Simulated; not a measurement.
# The substitutional impurity Se_F in LiF (Fm-3m) at charge 0

How does the lattice of LiF (Fm-3m) respond to Se_F at charge 0, and which states lie at the filling edge? The model is a cell of 54 host atoms with 1 F taken out and 1 Se put in.

Main program and level: unnamed code; plane-wave PAW DFT, PBEsol; relaxation and single points of a defect supercell.

## 1. The structure

The cell holds 54 atoms: 27 Li, 26 F and 1 Se. Cell: a = 8.499 Å, b = 8.499 Å, c = 8.499 Å, α = 60.0°, β = 60.0°, γ = 60.0°. It derives from LiF (space group Fm-3m). Nearest the centre at fractional (0.500, 0.500, 0.500): Se28 at 0.00 Å, Li29 at 2.00 Å, Li35 at 2.00 Å, Li51 at 2.00 Å, Li47 at 2.00 Å, Li45 at 2.00 Å, Li33 at 2.00 Å, F12 at 2.83 Å.

The host's dielectric constants go in as inputs: 2.09 for the electrons alone, 9.46 with the ions, from a response run on this crystal (DFPT, PBEsol) at that run's own cell.

The cell's shortest repeat is 8.5 Å.

The run is spin-polarised, with the moment locked to 1 μB.

## 2. Relaxing the atoms, PBEsol

Each atom starts 0.05 Å or so off its site in a random direction: a symmetric start keeps its symmetry, and would miss off-centre moves and Jahn–Teller distortions. Forces are taken at one point at (¼, ¼, ¼). The electron count is odd, so at least one spin is unpaired; this run locks the moment at 1 μB.

q0_M1.relax/input.yaml

```yaml
crystal:
  lattice:
    - [0.0, 6.00988155, 6.00988155]
    - [6.00988155, 0.0, 6.00988155]
    - [6.00988155, 6.00988155, 0.0]
  atoms:
    - { symbol: Li, position: [0.0, 0.0, 0.0] }
    - { symbol: F, position: [0.16666667, 0.16666667, 0.16666667] }
    - { symbol: Li, position: [0.0, 0.0, 0.33333333] }
    - { symbol: F, position: [0.16666667, 0.16666667, 0.5] }
    - { symbol: Li, position: [0.0, 0.0, 0.66666667] }
    - { symbol: F, position: [0.16666667, 0.16666667, 0.83333333] }
    - { symbol: Li, position: [0.0, 0.33333333, 0.0] }
    - { symbol: F, position: [0.16666667, 0.5, 0.16666667] }
    - { symbol: Li, position: [0.0, 0.33333333, 0.33333333] }
    - { symbol: F, position: [0.16666667, 0.5, 0.5] }
    - { symbol: Li, position: [0.0, 0.33333333, 0.66666667] }
    - { symbol: F, position: [0.16666667, 0.5, 0.83333333] }
    - { symbol: Li, position: [0.0, 0.66666667, 0.0] }
    - { symbol: F, position: [0.16666667, 0.83333333, 0.16666667] }
    - { symbol: Li, position: [0.0, 0.66666667, 0.33333333] }
    - { symbol: F, position: [0.16666667, 0.83333333, 0.5] }
    - { symbol: Li, position: [0.0, 0.66666667, 0.66666667] }
    - { symbol: F, position: [0.16666667, 0.83333333, 0.83333333] }
    - { symbol: Li, position: [0.33333333, 0.0, 0.0] }
    - { symbol: F, position: [0.5, 0.16666667, 0.16666667] }
    - { symbol: Li, position: [0.33333333, 0.0, 0.33333333] }
    - { symbol: F, position: [0.5, 0.16666667, 0.5] }
    - { symbol: Li, position: [0.33333333, 0.0, 0.66666667] }
    - { symbol: F, position: [0.5, 0.16666667, 0.83333333] }
    - { symbol: Li, position: [0.33333333, 0.33333333, 0.0] }
    - { symbol: F, position: [0.5, 0.5, 0.16666667] }
    - { symbol: Li, position: [0.33333333, 0.33333333, 0.33333333] }
    - { symbol: Se, position: [0.5, 0.5, 0.5] }
    - { symbol: Li, position: [0.33333333, 0.33333333, 0.66666667] }
    - { symbol: F, position: [0.5, 0.5, 0.83333333] }
    - { symbol: Li, position: [0.33333333, 0.66666667, 0.0] }
    - { symbol: F, position: [0.5, 0.83333333, 0.16666667] }
    - { symbol: Li, position: [0.33333333, 0.66666667, 0.33333333] }
    - { symbol: F, position: [0.5, 0.83333333, 0.5] }
    - { symbol: Li, position: [0.33333333, 0.66666667, 0.66666667] }
    - { symbol: F, position: [0.5, 0.83333333, 0.83333333] }
    - { symbol: Li, position: [0.66666667, 0.0, 0.0] }
    - { symbol: F, position: [0.83333333, 0.16666667, 0.16666667] }
    - { symbol: Li, position: [0.66666667, 0.0, 0.33333333] }
    - { symbol: F, position: [0.83333333, 0.16666667, 0.5] }
    - { symbol: Li, position: [0.66666667, 0.0, 0.66666667] }
    - { symbol: F, position: [0.83333333, 0.16666667, 0.83333333] }
    - { symbol: Li, position: [0.66666667, 0.33333333, 0.0] }
    - { symbol: F, position: [0.83333333, 0.5, 0.16666667] }
    - { symbol: Li, position: [0.66666667, 0.33333333, 0.33333333] }
    - { symbol: F, position: [0.83333333, 0.5, 0.5] }
    - { symbol: Li, position: [0.66666667, 0.33333333, 0.66666667] }
    - { symbol: F, position: [0.83333333, 0.5, 0.83333333] }
    - { symbol: Li, position: [0.66666667, 0.66666667, 0.0] }
    - { symbol: F, position: [0.83333333, 0.83333333, 0.16666667] }
    - { symbol: Li, position: [0.66666667, 0.66666667, 0.33333333] }
    - { symbol: F, position: [0.83333333, 0.83333333, 0.5] }
    - { symbol: Li, position: [0.66666667, 0.66666667, 0.66666667] }
    - { symbol: F, position: [0.83333333, 0.83333333, 0.83333333] }
  host:
    repeats: [3, 3, 3]
    atoms:
      - { symbol: Li, position: [0.0, 0.0, 0.0] }
      - { symbol: F, position: [0.5, 0.5, 0.5] }
basis:
  ecutwfc: 420
  xc_grid: 2
hamiltonian:
  xc: pbesol
  pseudopotentials: { kind: paw, paw: { folder: soft_1 }, xc_functional: pbe }
kpoints:
  mp_grid: { grid: [1, 1, 1], shift: [0.25, 0.25, 0.25] }
magnetization:
  spin_polarized: true
  initial_magnetization: 1
  spin_locking: { lock_magnetization: hard }
scf:
  occupations: { method: fixed }
  max_iter: 100
output:
  forces: true
  charged_corrections:
    epsilon: 2.09
    static_epsilon: 9.46
    defect_position: [0.5, 0.5, 0.5]
relax:
  f_tol: 0.02
  max_steps: 80
  random_displacement: { amplitude: 0.05, seed: 8969 }
checkpoint:
  write: "../q0_M1.relax.run"
  compress: false
  write_wavefunctions: true
  write_every: 100000
```

On the command line:

```sh
> dft run input.yaml --threads 4 --pin off --max-ram 7536MiB --backend cpu --events-out ev --progress --plain --runs-dir out
```

Numbers of over 12 decimals in the logs are rounded to 6 here.

The program printed:

```text
[... repeated set-up lines and file paths are left out, and long positions are rounded to six places ...]
Engine: dft, aarch64-unknown-linux-gnu
Pseudopotentials: kind: paw
Pseudopotential: Li, paw, valence charge 3, recommended cutoff 420 eV (normal), soft_1/Li.paw
Pseudopotential: F, paw, valence charge 7, recommended cutoff 420 eV (normal), soft_1/F.paw
Pseudopotential: Se, paw, valence charge 16, recommended cutoff 420 eV (normal), soft_1/Se.paw
Functional definition: PBEsol
  exchange = pbesol_x
  correlation = pbesol_c
Crystal: 54 atoms, lattice volume = 434.138 Å³
Basis set: ecut = 420 eV, 8441 PW (Γ), exchange–correlation on 120×120×120 points (8 copies of the dense FFT grid, shifted against one another)
Bands: 194, of which v1, the nominal top of the filled ones, is band 140 counted from 1 (139 counted from 0)
Symmetry: 1 space group operations
k-points: 1
Non-local potential: Li, projectors of the file, l = 0: 3, l = 1: 2, l = 2: 1
Non-local potential: F, projectors of the file, l = 0: 2, l = 1: 2, l = 2: 1
Non-local potential: Se, projectors of the file, l = 0: 2, l = 1: 2, l = 2: 3, l = 3: 1
PAW form: soft (Blöchl's): semilocal exchange-correlation on the pseudo side does not see the compensation charge
PAW frozen core: F, regenerated for the run's functional, and the local potential with it (the file was generated under x = pbe(κ = 0.804, μ = 0.219515), c = pbe(β = 0.066725))
PAW frozen core: Se, regenerated for the run's functional, and the local potential with it (the file was generated under x = pbe(κ = 0.804, μ = 0.219515), c = pbe(β = 0.066725))
PAW one-centre angular grid: Li, 110 points (default); XC on 64 Gauss nodes
PAW one-centre angular grid: F, 110 points (default); XC on 64 Gauss nodes
PAW one-centre angular grid: Se, 590 points (default); XC on 64 Gauss nodes
Initial density: superposition of atomic densities (chi_scale 0.1, normalization cell, long waves kept (reshape's long-wave potential 0.99 eV rms))
Starting moments: Σ|m| = 1 μB on 54 of 54 sites
Initial wavefunctions: pseudopotential atomic-orbital guess
Functional: x = pbesol(κ = 0.804, μ = 0.123457), c = pbesol(β = 0.046)
SCF iter   1: F=—  HF=-31812.404805 eV  |F-HF|=—  |Δ(HF+E_count)|=         —  Δρ=5.54e-2 (↑4.71e-2 ↓5.54e-2)  dr2=7.50e1  dr2_m=4.35e-1  M=1.000 μB ∫|m|=1.032 μB  β_m=0.30  ethr=3.10e-3  ⟨swp⟩=6.0  Hψ=1336  notcnv=0  defer=102
preconditioner: auto → Resta (q_TF=auto, 2.534 Å⁻¹)  ε∞=3.0  [insulator: Δε(μ)=0.102 eV  Ē_g=18.662 eV  n_scr=112 (ndim 8)  ℏωp=26.1 eV  f_vac=0.000  ε∞_Penn≈3.0]
spin=Collinear: Resta preconditioning applied to the charge; magnetization (m = ρ↑ − ρ↓) channel mixes plain (no charge-response kernel on spin).
SCF iter   2: F=—  HF=-31798.266486 eV  |F-HF|=—  |Δ(HF+E_count)|=    1.41e1  Δρ=3.77e-2 (↑2.74e-2 ↓3.77e-2)  dr2=3.24e1  dr2_m=4.86e-1  M=1.000 μB ∫|m|=1.062 μB  β_m=0.48  ethr=3.10e-3  ⟨swp⟩=4.0  Hψ=704  notcnv=0  defer=100
SCF iter   3: F=—  HF=-31792.871330 eV  |F-HF|=—  |Δ(HF+E_count)|=    5.40e0  Δρ=3.30e-2 (↑1.91e-2 ↓3.30e-2)  dr2=6.86e0  dr2_m=4.96e-1  M=1.000 μB ∫|m|=1.141 μB  β_m=0.44  ethr=3.10e-3  ⟨swp⟩=4.0  Hψ=1010  notcnv=0  defer=104
SCF iter   4: F=—  HF=-31791.493800 eV  |F-HF|=—  |Δ(HF+E_count)|=    1.38e0  Δρ=1.70e-2 (↑7.44e-3 ↓1.70e-2)  dr2=1.33e0  dr2_m=2.64e-1  M=1.000 μB ∫|m|=1.132 μB  β_m=0.61  ethr=2.46e-3  ⟨swp⟩=2.0  Hψ=628  notcnv=0  defer=100
SCF iter   5: F=—  HF=-31791.436645 eV  |F-HF|=—  |Δ(HF+E_count)|=   5.72e-2  Δρ=1.05e-2 (↑3.21e-3 ↓1.05e-2)  dr2=5.43e-1  dr2_m=1.07e-1  M=1.000 μB ∫|m|=1.104 μB  β_m=0.60  ethr=4.78e-4  ⟨swp⟩=2.5  Hψ=690  notcnv=0  defer=105
SCF iter   6: F=—  HF=-31791.422482 eV  |F-HF|=—  |Δ(HF+E_count)|=   1.42e-2  Δρ=7.42e-3 (↑1.81e-3 ↓7.42e-3)  dr2=2.68e-1  dr2_m=5.13e-2  M=1.000 μB ∫|m|=1.087 μB  β_m=0.52  ethr=1.95e-4  ⟨swp⟩=2.5  Hψ=475  notcnv=0  defer=104
SCF iter   7: F=—  HF=-31791.412434 eV  |F-HF|=—  |Δ(HF+E_count)|=   1.00e-2  Δρ=4.36e-3 (↑7.94e-4 ↓4.36e-3)  dr2=9.14e-2  dr2_m=1.87e-2  M=1.000 μB ∫|m|=1.075 μB  β_m=0.42  ethr=9.62e-5  ⟨swp⟩=2.5  Hψ=383  notcnv=0  defer=105
SCF iter   8: F=—  HF=-31791.409574 eV  |F-HF|=—  |Δ(HF+E_count)|=   2.86e-3  Δρ=2.26e-3 (↑4.77e-4 ↓2.26e-3)  dr2=2.77e-2  dr2_m=5.33e-3  M=1.000 μB ∫|m|=1.076 μB  β_m=0.50  ethr=3.28e-5  ⟨swp⟩=2.5  Hψ=382  notcnv=0  defer=105
SCF iter   9: F=—  HF=-31791.408586 eV  |F-HF|=—  |Δ(HF+E_count)|=   9.88e-4  Δρ=1.73e-3 (↑4.16e-4 ↓1.73e-3)  dr2=1.52e-2  dr2_m=3.16e-3  M=1.000 μB ∫|m|=1.074 μB  β_m=0.75  ethr=9.92e-6  ⟨swp⟩=2.5  Hψ=383  notcnv=0  defer=105
SCF iter  10: F=—  HF=-31791.408591 eV  |F-HF|=—  |Δ(HF+E_count)|=   4.29e-6  Δρ=6.73e-4 (↑2.56e-4 ↓6.73e-4)  dr2=2.44e-3  dr2_m=3.87e-4  M=1.000 μB ∫|m|=1.077 μB  β_m=0.68  ethr=5.46e-6  ⟨swp⟩=3.5  Hψ=525  notcnv=0  defer=105
SCF iter  11: F=—  HF=-31791.408975 eV  |F-HF|=—  |Δ(HF+E_count)|=   3.85e-4  Δρ=4.74e-4 (↑7.13e-5 ↓4.74e-4)  dr2=9.68e-4  dr2_m=2.32e-4  M=1.000 μB ∫|m|=1.079 μB  β_m=0.76  ethr=8.75e-7  ⟨swp⟩=2.0  Hψ=578  notcnv=0  defer=105
SCF iter  12: F=—  HF=-31791.408996 eV  |F-HF|=—  |Δ(HF+E_count)|=   2.10e-5  Δρ=4.07e-4 (↑3.83e-5 ↓4.07e-4)  dr2=7.22e-4  dr2_m=1.64e-4  M=1.000 μB ∫|m|=1.080 μB  β_m=0.88  ethr=3.47e-7  ⟨swp⟩=1.5  Hψ=432  notcnv=0  defer=105
SCF iter  13: F=—  HF=-31791.408989 eV  |F-HF|=—  |Δ(HF+E_count)|=   7.06e-6  Δρ=2.58e-4 (↑2.25e-5 ↓2.58e-4)  dr2=2.92e-4  dr2_m=6.62e-5  M=1.000 μB ∫|m|=1.080 μB  β_m=0.82  ethr=2.59e-7  ⟨swp⟩=1.5  Hψ=378  notcnv=0  defer=105
SCF iter  14: F=—  HF=-31791.408986 eV  |F-HF|=—  |Δ(HF+E_count)|=   3.12e-6  Δρ=1.66e-4 (↑1.18e-5 ↓1.66e-4)  dr2=1.22e-4  dr2_m=2.75e-5  M=1.000 μB ∫|m|=1.080 μB  β_m=0.91  ethr=1.05e-7  ⟨swp⟩=1.5  Hψ=378  notcnv=0  defer=105
SCF iter  15: F=—  HF=-31791.408985 eV  |F-HF|=—  |Δ(HF+E_count)|=   1.13e-6  Δρ=8.21e-5 (↑9.53e-6 ↓8.21e-5)  dr2=3.07e-5  dr2_m=6.50e-6  M=1.000 μB ∫|m|=1.080 μB  β_m=0.93  ethr=4.38e-8  ⟨swp⟩=1.5  Hψ=378  notcnv=0  defer=105
SCF iter  16: F=—  HF=-31791.408985 eV  |F-HF|=—  |Δ(HF+E_count)|=   1.71e-7  Δρ=5.43e-5 (↑1.38e-5 ↓5.43e-5)  dr2=1.44e-5  dr2_m=2.36e-6  M=1.000 μB ∫|m|=1.080 μB  β_m=0.62  ethr=1.10e-8  ⟨swp⟩=2.0  Hψ=459  notcnv=0  defer=105
SCF iter  17: F=-31791.408984 eV  HF=-31791.408984 eV  |F-HF|=4.70e-8  |Δ(HF+E_count)|=   1.04e-6  Δρ=5.36e-6 (↑1.53e-6 ↓5.36e-6)  dr2=1.36e-7  dr2_m=2.66e-8  M=1.000 μB ∫|m|=1.080 μB  ethr=3.58e-9  ⟨swp⟩=2.5  Hψ=815  notcnv=0
SCF 1 converged in 17 iterations: F = -31791.408984 eV  dr2 = 1.36e-7
  greatest PAW one-centre occupation: 1.000 electrons in one spin orbital (limit 2), on the Li atom at site 28 (counted from 0), in its partial waves of l = 0
relax step   1: F+E_penalty+E_count = -31791.40898412 eV  Δ(F+E_penalty+E_count) = +0.000e0 eV  max|allowed force component| = 4.330e0 eV/Å  Δτ_max = 0.0000 Å  (17 SCF iters, dr2 threshold 1.00e-5 eV, accepted)
[... the SCF cycles and remarks between the steps are left out from here to the last step ...]
relax step   2: F+E_penalty+E_count = -31793.42960523 eV  Δ(F+E_penalty+E_count) = -2.021e0 eV  max|allowed force component| = 2.390e0 eV/Å  Δτ_max = 0.1238 Å  (7 SCF iters, dr2 threshold 1.00e-4 eV, accepted)
relax step   3: F+E_penalty+E_count = -31794.47510514 eV  Δ(F+E_penalty+E_count) = -1.045e0 eV  max|allowed force component| = 5.349e-1 eV/Å  Δτ_max = 0.2000 Å  (6 SCF iters, dr2 threshold 1.00e-4 eV, accepted)
relax step   4: F+E_penalty+E_count = -31794.51594712 eV  Δ(F+E_penalty+E_count) = -4.084e-2 eV  max|allowed force component| = 2.063e-1 eV/Å  Δτ_max = 0.1643 Å  (11 SCF iters, dr2 threshold 1.79e-5 eV, accepted)
relax step   5: F+E_penalty+E_count = -31794.51647850 eV  Δ(F+E_penalty+E_count) = -5.314e-4 eV  max|allowed force component| = 2.288e-1 eV/Å  Δτ_max = 0.1940 Å  (7 SCF iters, dr2 threshold 2.66e-6 eV, accepted)
relax step   6: F+E_penalty+E_count = -31794.58786043 eV  Δ(F+E_penalty+E_count) = -7.138e-2 eV  max|allowed force component| = 3.463e-2 eV/Å  Δτ_max = 0.0980 Å  (6 SCF iters, dr2 threshold 7.78e-6 eV, accepted)
relax step   7: F+E_penalty+E_count = -31794.58923012 eV  Δ(F+E_penalty+E_count) = -1.370e-3 eV  max|allowed force component| = 1.980e-2 eV/Å  Δτ_max = 0.0082 Å  (8 SCF iters, accepted)
relax step   8: F+E_penalty+E_count = -31794.59064873 eV  Δ(F+E_penalty+E_count) = -1.419e-3 eV  max|allowed force component| = 1.808e-2 eV/Å  Δτ_max = 0.0126 Å  (9 SCF iters, accepted)
relax step   9: F+E_penalty+E_count = -31794.59188177 eV  Δ(F+E_penalty+E_count) = -1.233e-3 eV  max|allowed force component| = 2.228e-2 eV/Å  Δτ_max = 0.0260 Å  (9 SCF iters, accepted)
relax step  10: F+E_penalty+E_count = -31794.59261512 eV  Δ(F+E_penalty+E_count) = -7.333e-4 eV  max|allowed force component| = 1.015e-2 eV/Å  Δτ_max = 0.0036 Å  (6 SCF iters, dr2 threshold 4.14e-7 eV, accepted)
iter 1 solved again at ethr=1.13e-11 eV; its pass at ethr=3.10e-3 eV (dr2=3.14e-8 eV) is discarded
SCF iter   1: F=—  HF=-31794.592615 eV  |F-HF|=—  |Δ(HF+E_count)|=         —  Δρ=1.96e-6 (↑1.73e-6 ↓1.96e-6)  dr2=3.15e-8  dr2_m=6.88e-10  M=1.000 μB ∫|m|=1.083 μB  β_m=0.30  ethr=1.13e-11  ⟨swp⟩=1.0  Hψ=903  notcnv=0  defer=92
SCF iter   2: F=-31794.592615 eV  HF=-31794.592615 eV  |F-HF|=2.40e-9  |Δ(HF+E_count)|=   1.01e-9  Δρ=1.06e-6 (↑8.86e-7 ↓1.06e-6)  dr2=9.07e-9  dr2_m=3.77e-10  M=1.000 μB ∫|m|=1.083 μB  ethr=1.13e-11  ⟨swp⟩=2.0  Hψ=675  notcnv=0
SCF 11 converged in 2 iterations: F = -31794.592615 eV  dr2 = 9.07e-9
relax step  11: F+E_penalty+E_count = -31794.59261514 eV  Δ(F+E_penalty+E_count) = -1.247e-8 eV  max|allowed force component| = 1.015e-2 eV/Å  Δτ_max = 0.0000 Å  (2 SCF iters, accepted)
NSCF: frozen V_eff on 1 k-points
the band table was solved once a step of the walk had ended and its energy, with any forces and stress, was formed, with the checks that follow a solve (1804 applications of the Hamiltonian). They found nothing against the state; [...]
SCF converged after 2 iterations
Magnetization: 1.0000 μB (140.0000 up, 139.0000 down)
Absolute magnetization: 1.0737 μB (∫|ρ↑−ρ↓|, with the PAW one-centre terms)
Spin contamination: 0.0019 ħ² per cell (⟨S²⟩ above its minimum at these occupations)
Per-site moments (μB) at R_I (Å): [(5.450664958323191e-6, 0.803753), (-9.008865074290301e-5, 0.820438), (-6.362758304167322e-6, 0.788836), [... 51 left out ...]
Free energy (F): -31794.592615 eV
Harris-Foulkes:  -31794.592615 eV  (|F-HF|=2.40e-9)
Internal energy: -31794.592615 eV  (E = F + TS)
E sigma→0 (E₀):  -31794.592615 eV
Fermi energy:    4.836521 (↑ 4.583980, ↓ 4.836521) eV
--- Per-component energies (eV) ---
  E_band       = -3393.844578
  E_kinetic    = 5755.259509
  E_local      = -19264.084632  (includes V_loc(G=0)·N_el)
  E_nonlocal   = 1402.421031
  E_hartree    = 7118.404035
  E_xc         = -2331.863986
  E_vxc        = -2993.871236  (∫ρ·V_xc dr)
  E_paw        = -7853.692881  (= ΣΔE_a)
  E_vpaw       = -2530.402606  (= ΣTr[D̂ρ^β])
  E_aug_tail   = 0.025266  (compensation charges beyond the density's cutoff)
  E_ewald      = -16623.172919
  E_core_change = 2.111961  (= ΣΔE_core)
  E_smearing   = -0.000000  (= −TS)
  E_closure    = 0.000000  (closes the sum)
  Σ components = -31794.592615   (vs F -31794.592615, Δ=0.00e0)
--- Forces (eV/Å), atoms counted from 1 ---
  atom   1  Li     0.00007919     0.00030183     0.00050947
  atom   2  F     -0.00226836     0.00461519     0.00011790
  [... 7 atoms left out ...]
  atom  10  F     -0.00460360    -0.00007524     0.00152165
  [... 13 atoms left out ...]
  atom  24  F     -0.00048246     0.00216102    -0.00215731
  [... 3 atoms left out ...]
  atom  28  Se    -0.00021246    -0.00018761    -0.00460170
  atom  29  Li    -0.00823372     0.00629925     0.00036638
  [... 2 atoms left out ...]
  atom  32  F     -0.00092555    -0.00106703     0.00302613
  atom  33  Li     0.00217723    -0.00246890     0.00638706
  [... 1 atom left out ...]
  atom  35  Li     0.00047104    -0.00040285     0.00897494
  [... 9 atoms left out ...]
  atom  45  Li    -0.00299200     0.00113500    -0.00819064
  [... 1 atom left out ...]
  atom  47  Li    -0.00213361     0.00291669    -0.00620871
  [... 3 atoms left out ...]
  atom  51  Li     0.00843271    -0.00487998     0.00293216
  [... 3 atoms left out ...]
  max |Σ_I F_I| component: 1.62e-5 eV/Å
--- Band table (eV) ---
  k-point 0 ↑: bands = ["-40.9012", "-40.8076", "-40.7979", "-40.4831", [... 186 left out ...] "18.8835", "18.8965", "18.9899", "19.0471"]
  k-point 0 ↓: bands = ["-40.7380", "-40.6833", "-40.6743", "-40.4607", [... 186 left out ...] "18.8880", "18.9073", "19.0194", "19.0855"]
--- Relaxed structure (11 steps of the walk, 11 accepted, 0 SCFs on fresh bases) ---
  F+E_penalty+E_count = -31794.59261514 eV   max|allowed force component| = 1.015e-2 eV/Å
  atoms:
    - { symbol: Li, position: [0.000496, -0.000332, -0.000503] }
    - { symbol: F, position: [0.167723, 0.166655, 0.163602] }
    [... 7 atoms left out ...]
    - { symbol: F, position: [0.153334, 0.499344, 0.499799] }
    [... 13 atoms left out ...]
    - { symbol: F, position: [0.500324, 0.160759, 0.837747] }
    [... 3 atoms left out ...]
    - { symbol: Se, position: [0.500511, 0.499774, 0.499433] }
    - { symbol: Li, position: [0.310115, 0.311939, 0.674182] }
    [... 2 atoms left out ...]
    - { symbol: F, position: [0.500587, 0.838658, 0.161209] }
    - { symbol: Li, position: [0.299031, 0.685501, 0.324286] }
    [... 1 atom left out ...]
    - { symbol: Li, position: [0.312933, 0.699686, 0.675985] }
    [... 9 atoms left out ...]
    - { symbol: Li, position: [0.687927, 0.299750, 0.323026] }
    [... 1 atom left out ...]
    - { symbol: Li, position: [0.701936, 0.313897, 0.674661] }
    [... 3 atoms left out ...]
    - { symbol: Li, position: [0.690844, 0.687484, 0.324883] }
    [... 3 atoms left out ...]
```

Wall time 88 s (4 threads of Arm Neoverse V1, shared host); peak memory 1.3 GiB.

Step by step:

| step | energy less that of the first step (eV) | largest force component (eV/Å) |
| --- | --- | --- |
| 1 | 0.0000 | 4.3298 |
| 2 | -2.0206 | 2.3899 |
| 3 | -3.0661 | 0.5349 |
| 4 | -3.1070 | 0.2063 |
| 5 | -3.1075 | 0.2288 |
| 6 | -3.1789 | 0.0346 |
| 7 | -3.1802 | 0.0198 |
| 8 | -3.1817 | 0.0181 |
| 9 | -3.1829 | 0.0223 |
| 10 | -3.1836 | 0.0102 |
| 11 | -3.1836 | 0.0101 |

The atoms that moved most (Å, from the sites as typed, ahead of the random displacement, the mean shift of all atoms taken out):

```
atom      dx      dy      dz  length
Li51   0.079   0.095   0.269   0.296
Li29  -0.078  -0.094  -0.269   0.296
Li33   0.064  -0.260  -0.094   0.284
Li47  -0.064   0.260   0.094   0.284
Li35   0.259  -0.067   0.075   0.278
Li45  -0.259   0.066  -0.075   0.277
 F46   0.001   0.082   0.085   0.118
 F10   0.000  -0.081  -0.085   0.118
```

The largest force component ends at 0.0101 eV/Å, within the tolerance of 0.02 eV/Å. The energy fell by 3.18 eV, counted from the randomly displaced start.

Neighbours of Se28 at the end:

| atom | distance (Å) |
| --- | --- |
| Li45 | 2.265 |
| Li35 | 2.265 |
| Li33 | 2.266 |
| Li47 | 2.266 |
| Li51 | 2.275 |
| Li29 | 2.276 |
| F32 | 2.877 |
| F24 | 2.878 |
| F44 | 2.883 |
| F12 | 2.883 |
| F30 | 2.900 |
| F26 | 2.901 |

(Continued in part 2 of 2.)

[Logs are printed without paths, hosts, clocks, repeated set-up lines and the standing remarks that a program may print on its own settings, such as how far it seeks lower states.]

[Hosts, paths, dates, database ids (printed as entryN), source tags and the programs' standing remarks are cut or masked in the printed files.]

[A defect's name tells the site on which it was built; relaxed atoms can leave that site.]

[For some hosts the program warned that the k-mesh of the response run may be too coarse for force constants and the static dielectric constant; such warnings are not shown here.]
